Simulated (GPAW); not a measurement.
**Optical spectrum of NbAuS3 (model structure), level by level**

Aim: to see which settings the spectrum of NbAuS3 (model structure) depends on, and what each costs. The cell was made here by substitution or stacking, whether or not such a phase is known. It was built so: All Ag replaced by Au and O replaced by S in the Pm-3m structure of NbAgO3. The cell given below was relaxed beforehand with the unnamed code.

Main program and level: GPAW 26.7.0; DFT, revPBE, plane-wave PAW (GPAW data sets), scalar-relativistic, RPA, optical limit.

Most raw output is cut from this account.

### 1. Starting point

Symmetry: Pm-3m, No. 221, cubic system. The conventional cell has a = 4.829 Å, b = 4.829 Å, c = 4.829 Å, α = 90.00°, β = 90.00°, γ = 90.00°. Au has 12 S at 3.41 Å nearest. Nearest to Nb lie 6 S at 2.41 Å. Nearest to S lie 2 Nb at 2.41 Å. All Ag replaced by Au and O replaced by S in the Pm-3m structure of NbAgO3. Farther neighbours and most contacts between anions are not listed.

Coordinates:

```
Au Nb S
1.0
     4.82881    0.00000    0.00000
     0.00000    4.82881    0.00000
     0.00000    0.00000    4.82881
Au Nb S
1 1 3
Direct
  0.50000 0.50000 0.50000
  0.00000 0.00000 0.00000
  0.00000 0.00000 0.50000
  0.00000 0.50000 0.00000
  0.50000 0.00000 0.00000
```

### 2. Bands for the response

The response needs many more empty bands than the density does.

This step: DFT, revPBE, plane-wave PAW (GPAW data sets), scalar-relativistic, bands at fixed density (GPAW 26.7.0).

nscf.py reads:

```python
from ase.dft.bandgap import bandgap
from gpaw import GPAW, FermiDirac

calc = GPAW('gs.gpw').fixed_density(kpts={'size': (8, 8, 8), 'gamma': True}, nbands=46, convergence={'bands': 40},
                                    occupations=FermiDirac(0.05), txt='nscf.txt')
print('gap (eV)', bandgap(calc, output=None)[0])
print('direct gap (eV)', bandgap(calc, direct=True, output=None)[0])
calc.write('full.gpw', mode='all')
```

The run is started by

```console
$ OMP_NUM_THREADS=1 python nscf.py
```

Elapsed: 77 s, on 1 thread of Arm Neoverse V2, shared host; peak memory 0.26 GiB.

### 3. Dielectric function, RPA

Local fields let the induced charge screen the field inside the cell, which as a rule lowers ε, most along directions where the density is uneven.

This step: DFT, revPBE, plane-wave PAW (GPAW data sets), scalar-relativistic, RPA, optical limit (GPAW 26.7.0).

df.py reads:

```python
from gpaw.response.df import DielectricFunction

df = DielectricFunction('full.gpw', frequencies={'type': 'nonlinear', 'domega0': 0.03, 'omega2': 8},
                        ecut=50,
                        eta=0.2,
                        nbands=40,
                        rate=0.1,
                        txt='df.txt')
for direction in ['x']:
    df.get_dielectric_function(xc='RPA', direction=direction, filename=f'df_{direction}.csv')
```

The run is started by

```console
$ OMP_NUM_THREADS=1 python df.py
```

The job ended after 15 s (1 thread; peak memory 0.47 GiB).

The Im ε, E ∥ x has structure finer than the step of the table below, so its rows give means over 0.5 eV, whole bins alone (the curve runs from 0.305 to 11.7 eV). Peaks (eV: height): 2.21: 14.7.

Sum at mesh points, not converged in k. The Im ε, E ∥ x by photon energy; means over each step:

```
photon energy (eV)  Im ε, E ∥ x
               1.0         24.3
               1.5         14.2
               2.0         14.0
               2.5         11.3
               3.0         6.50
               3.5         4.70
               4.0         5.01
               4.5         4.98
               5.0         4.07
               5.5         4.16
               6.0         4.80
               6.5         3.84
               7.0         3.58
               7.5         3.70
               8.0         3.15
               8.5         2.48
               9.0         2.53
               9.5         2.38
              10.0         1.93
              10.5         1.63
              11.0         1.40
```

### 4. Local-field cutoff, 15 eV

Local fields come from the short-wavelength part of the response; the cutoff sets how many plane waves describe it.

Changes to df.py since step 3:

```diff
@@ -3,3 +3,3 @@
 df = DielectricFunction('full.gpw', frequencies={'type': 'nonlinear', 'domega0': 0.03, 'omega2': 8},
-                        ecut=50,
+                        ecut=15,
                         eta=0.2,
```

The run is started by

```console
$ OMP_NUM_THREADS=1 python df.py
```

Elapsed: 13 s, on 1 thread; peak memory 0.31 GiB.

The local-field cutoff is low, so local fields may not be converged.

The Im ε has structure finer than the step of the table below, so its rows give means over 0.5 eV, whole bins alone (the curve runs from 0.305 to 11.7 eV). Peaks (eV: height): base run 2.21: 14.7; local-field cutoff, 15 eV 2.21: 15.2.

The runs together. Table of Im ε by photon energy; means over each step:

| photon energy (eV) | base run | local-field cutoff, 15 eV |
| --- | --- | --- |
| 1.0 | 24.3 | 24.7 |
| 1.5 | 14.2 | 14.5 |
| 2.0 | 14.0 | 14.4 |
| 2.5 | 11.3 | 11.6 |
| 3.0 | 6.50 | 6.70 |
| 3.5 | 4.70 | 4.85 |
| 4.0 | 5.01 | 5.14 |
| 4.5 | 4.98 | 5.11 |
| 5.0 | 4.07 | 4.17 |
| 5.5 | 4.16 | 4.32 |
| 6.0 | 4.80 | 5.10 |
| 6.5 | 3.84 | 4.21 |
| 7.0 | 3.58 | 4.17 |
| 7.5 | 3.70 | 4.46 |
| 8.0 | 3.15 | 3.63 |
| 8.5 | 2.48 | 2.95 |
| 9.0 | 2.53 | 3.14 |
| 9.5 | 2.38 | 2.71 |
| 10.0 | 1.93 | 2.11 |
| 10.5 | 1.63 | 1.83 |
| 11.0 | 1.40 | 1.71 |

### 5. ALDA kernel

The adiabatic LDA kernel adds short-range exchange and correlation to the response; in crystals it binds no excitons.

This step: DFT, revPBE, plane-wave PAW (GPAW data sets), scalar-relativistic, linear-response TDDFT with the ALDA kernel, optical limit (GPAW 26.7.0).

df.py reads:

```python
from gpaw.response.df import DielectricFunction

df = DielectricFunction('full.gpw', frequencies={'type': 'nonlinear', 'domega0': 0.03, 'omega2': 8},
                        ecut=50,
                        eta=0.2,
                        nbands=40,
                        rate=0.1,
                        txt='df.txt')
for direction in ['x']:
    df.get_dielectric_function(xc='ALDA', direction=direction, filename=f'df_{direction}.csv')
```

The run is started by

```console
$ OMP_NUM_THREADS=1 python df.py
```

Run time: 21 s. Hardware: 1 thread; peak memory 1.2 GiB.

The Im ε has structure finer than the step of the table below, so its rows give means over 0.5 eV, whole bins alone (the curve runs from 0.305 to 11.7 eV). Peaks (eV: height): base run 2.21: 14.7; ALDA kernel 2.21: 14.9.

The runs together. Im ε against photon energy; means over each step:

```csv
photon energy (eV),base run,ALDA kernel
1.0,24.3,24.5
1.5,14.2,14.3
2.0,14.0,14.1
2.5,11.3,11.4
3.0,6.50,6.56
3.5,4.70,4.75
4.0,5.01,5.07
4.5,4.98,5.02
5.0,4.07,4.08
5.5,4.16,4.19
6.0,4.80,4.84
6.5,3.84,3.90
7.0,3.58,3.72
7.5,3.70,3.90
8.0,3.15,3.29
8.5,2.48,2.63
9.0,2.53,2.75
9.5,2.38,2.52
10.0,1.93,1.98
10.5,1.63,1.69
11.0,1.40,1.49
```

### 6. A changed input

In this try the input is made faulty on purpose, to show what that does.

This step: DFT, revPBE, plane-wave PAW (GPAW data sets), scalar-relativistic, RPA, optical limit (GPAW 26.7.0).

df.py reads:

```python
from gpaw.response.df import DielectricFunction

df = DielectricFunction('full.gpw', frequencies={'type': 'nonlinear', 'domega0': 0.03, 'omega2': 8},
                        ecut=1,
                        eta=0.2,
                        nbands=40,
                        rate=0.1,
                        txt='df.txt')
for direction in ['x']:
    df.get_dielectric_function(xc='RPA', direction=direction, filename=f'df_{direction}.csv')
```

The run is started by

```console
$ OMP_NUM_THREADS=1 python df.py
```

Elapsed: 13 s, on 1 thread; peak memory 0.3 GiB.

The run finished. A setting was moved off its sound value on purpose, so it serves as a test and not as the result.

The fault put into the input: a local-field cutoff so low that hardly any G vector is left.

The cure is to go back to the base run's input.

The Im ε has structure finer than the step of the table below, so its rows give means over 0.5 eV, whole bins alone (the curve runs from 0.305 to 11.7 eV). Peaks (eV: height): sound run 2.21: 14.7; this run 2.17: 15.3.

The runs together. Table of Im ε by photon energy; means over each step:

```csv
photon energy (eV),sound run,this run
1.0,24.3,25.1
1.5,14.2,14.7
2.0,14.0,14.6
2.5,11.3,11.6
3.0,6.50,6.67
3.5,4.70,4.85
4.0,5.01,5.14
4.5,4.98,5.03
5.0,4.07,4.01
5.5,4.16,4.15
6.0,4.80,4.84
6.5,3.84,4.05
7.0,3.58,4.12
7.5,3.70,4.42
8.0,3.15,3.54
8.5,2.48,2.77
9.0,2.53,2.84
9.5,2.38,2.46
10.0,1.93,2.11
10.5,1.63,1.84
11.0,1.40,1.65
```

### 7. Fewer bands

Against step 3, at the same geometry, the band count changes.

How many empty bands does the window need?

Changes to df.py since step 6:

```diff
@@ -3,5 +3,5 @@
 df = DielectricFunction('full.gpw', frequencies={'type': 'nonlinear', 'domega0': 0.03, 'omega2': 8},
-                        ecut=1,
+                        ecut=50,
                         eta=0.2,
-                        nbands=40,
+                        nbands=27,
                         rate=0.1,
```

The run is started by

```console
$ OMP_NUM_THREADS=1 python df.py
```

Wall time 10 s (1 thread); peak memory 0.46 GiB.

The runs together. The Im ε by photon energy; read off at these points:

| photon energy (eV) | base run | fewer bands |
| --- | --- | --- |
| 0.500 | 42.5 | 42.4 |
| 0.750 | 30.3 | 30.0 |
| 1.000 | 24.8 | 24.6 |
| 1.250 | 17.9 | 17.7 |
| 1.500 | 13.4 | 13.3 |
| 1.750 | 12.9 | 12.8 |
| 2.000 | 14.0 | 13.9 |
| 2.206 | 14.7 | 14.8 |
| 2.250 | 14.6 | 14.7 |
| 2.500 | 11.2 | 11.3 |
| 2.750 | 8.13 | 8.20 |
| 3.000 | 6.41 | 6.48 |
| 3.250 | 5.24 | 5.28 |
| 3.500 | 4.49 | 4.49 |
| 3.750 | 4.87 | - |
| 4.000 | 5.09 | - |
| 4.250 | 4.97 | - |
| 4.500 | 5.00 | - |
| 4.750 | 4.78 | - |
| 5.000 | 3.89 | - |
| 5.250 | 3.86 | - |
| 5.500 | 4.11 | - |
| 5.750 | 4.70 | - |
| 5.867 | 4.93 | - |
| 6.000 | 4.83 | - |
| 6.250 | 4.44 | - |
| 6.500 | 3.67 | - |
| 6.750 | 3.72 | - |
| 7.000 | 3.53 | - |
| 7.250 | 3.63 | - |
| 7.500 | 3.72 | - |
| 7.750 | 3.65 | - |
| 8.000 | 3.10 | - |
| 8.250 | 2.77 | - |
| 8.500 | 2.44 | - |
| 8.750 | 2.32 | - |
| 9.000 | 2.62 | - |
| 9.250 | 2.51 | - |
| 9.500 | 2.42 | - |
| 9.750 | 2.17 | - |
| 10.000 | 1.89 | - |
| 10.250 | 1.82 | - |
| 10.500 | 1.63 | - |
| 10.750 | 1.46 | - |
| 11.000 | 1.38 | - |
| 11.250 | 1.39 | - |
| 11.500 | 1.47 | - |

The Im ε (base run) has a distinct peak at 2.21 eV. 

### 8. What came out

In words: The carriers' damping of 0.1 eV is typed, not computed; it shapes the response at the lowest energies. The run has no spin polarisation; magnetic order or correlation, untested here, could change the spectrum. Spin-orbit coupling is left out although heavy atoms are present. The curves end at 12 eV, about where the summed bands run out. In this version of GPAW the matrix elements of the optical limit are incomplete, which can lower ε − 1 by up to a tenth where first-row anions or d states rule, and shift it by more in d metals. GPAW's carrier term has the form −ωp²/(ω + i·rate)², which damps like twice the rate and fails at low energy, so the curves leave the lowest energies out. In the base run the sum runs over mesh points 0.16 Å⁻¹ apart with no interpolation, so peaks are partly noise of the mesh, and the Drude plasma energy, a sum over the Fermi surface, isn't converged.

[Machine, clock and banner lines and Python warnings are left out of the logs.]

[Logs are printed without paths, hosts, clocks, repeated set-up lines and the standing remarks that a program may print on its own settings, such as how far it seeks lower states.]

[Hosts, paths, dates, database ids (printed as entryN), source tags and the programs' standing remarks are cut or masked in the printed files.]
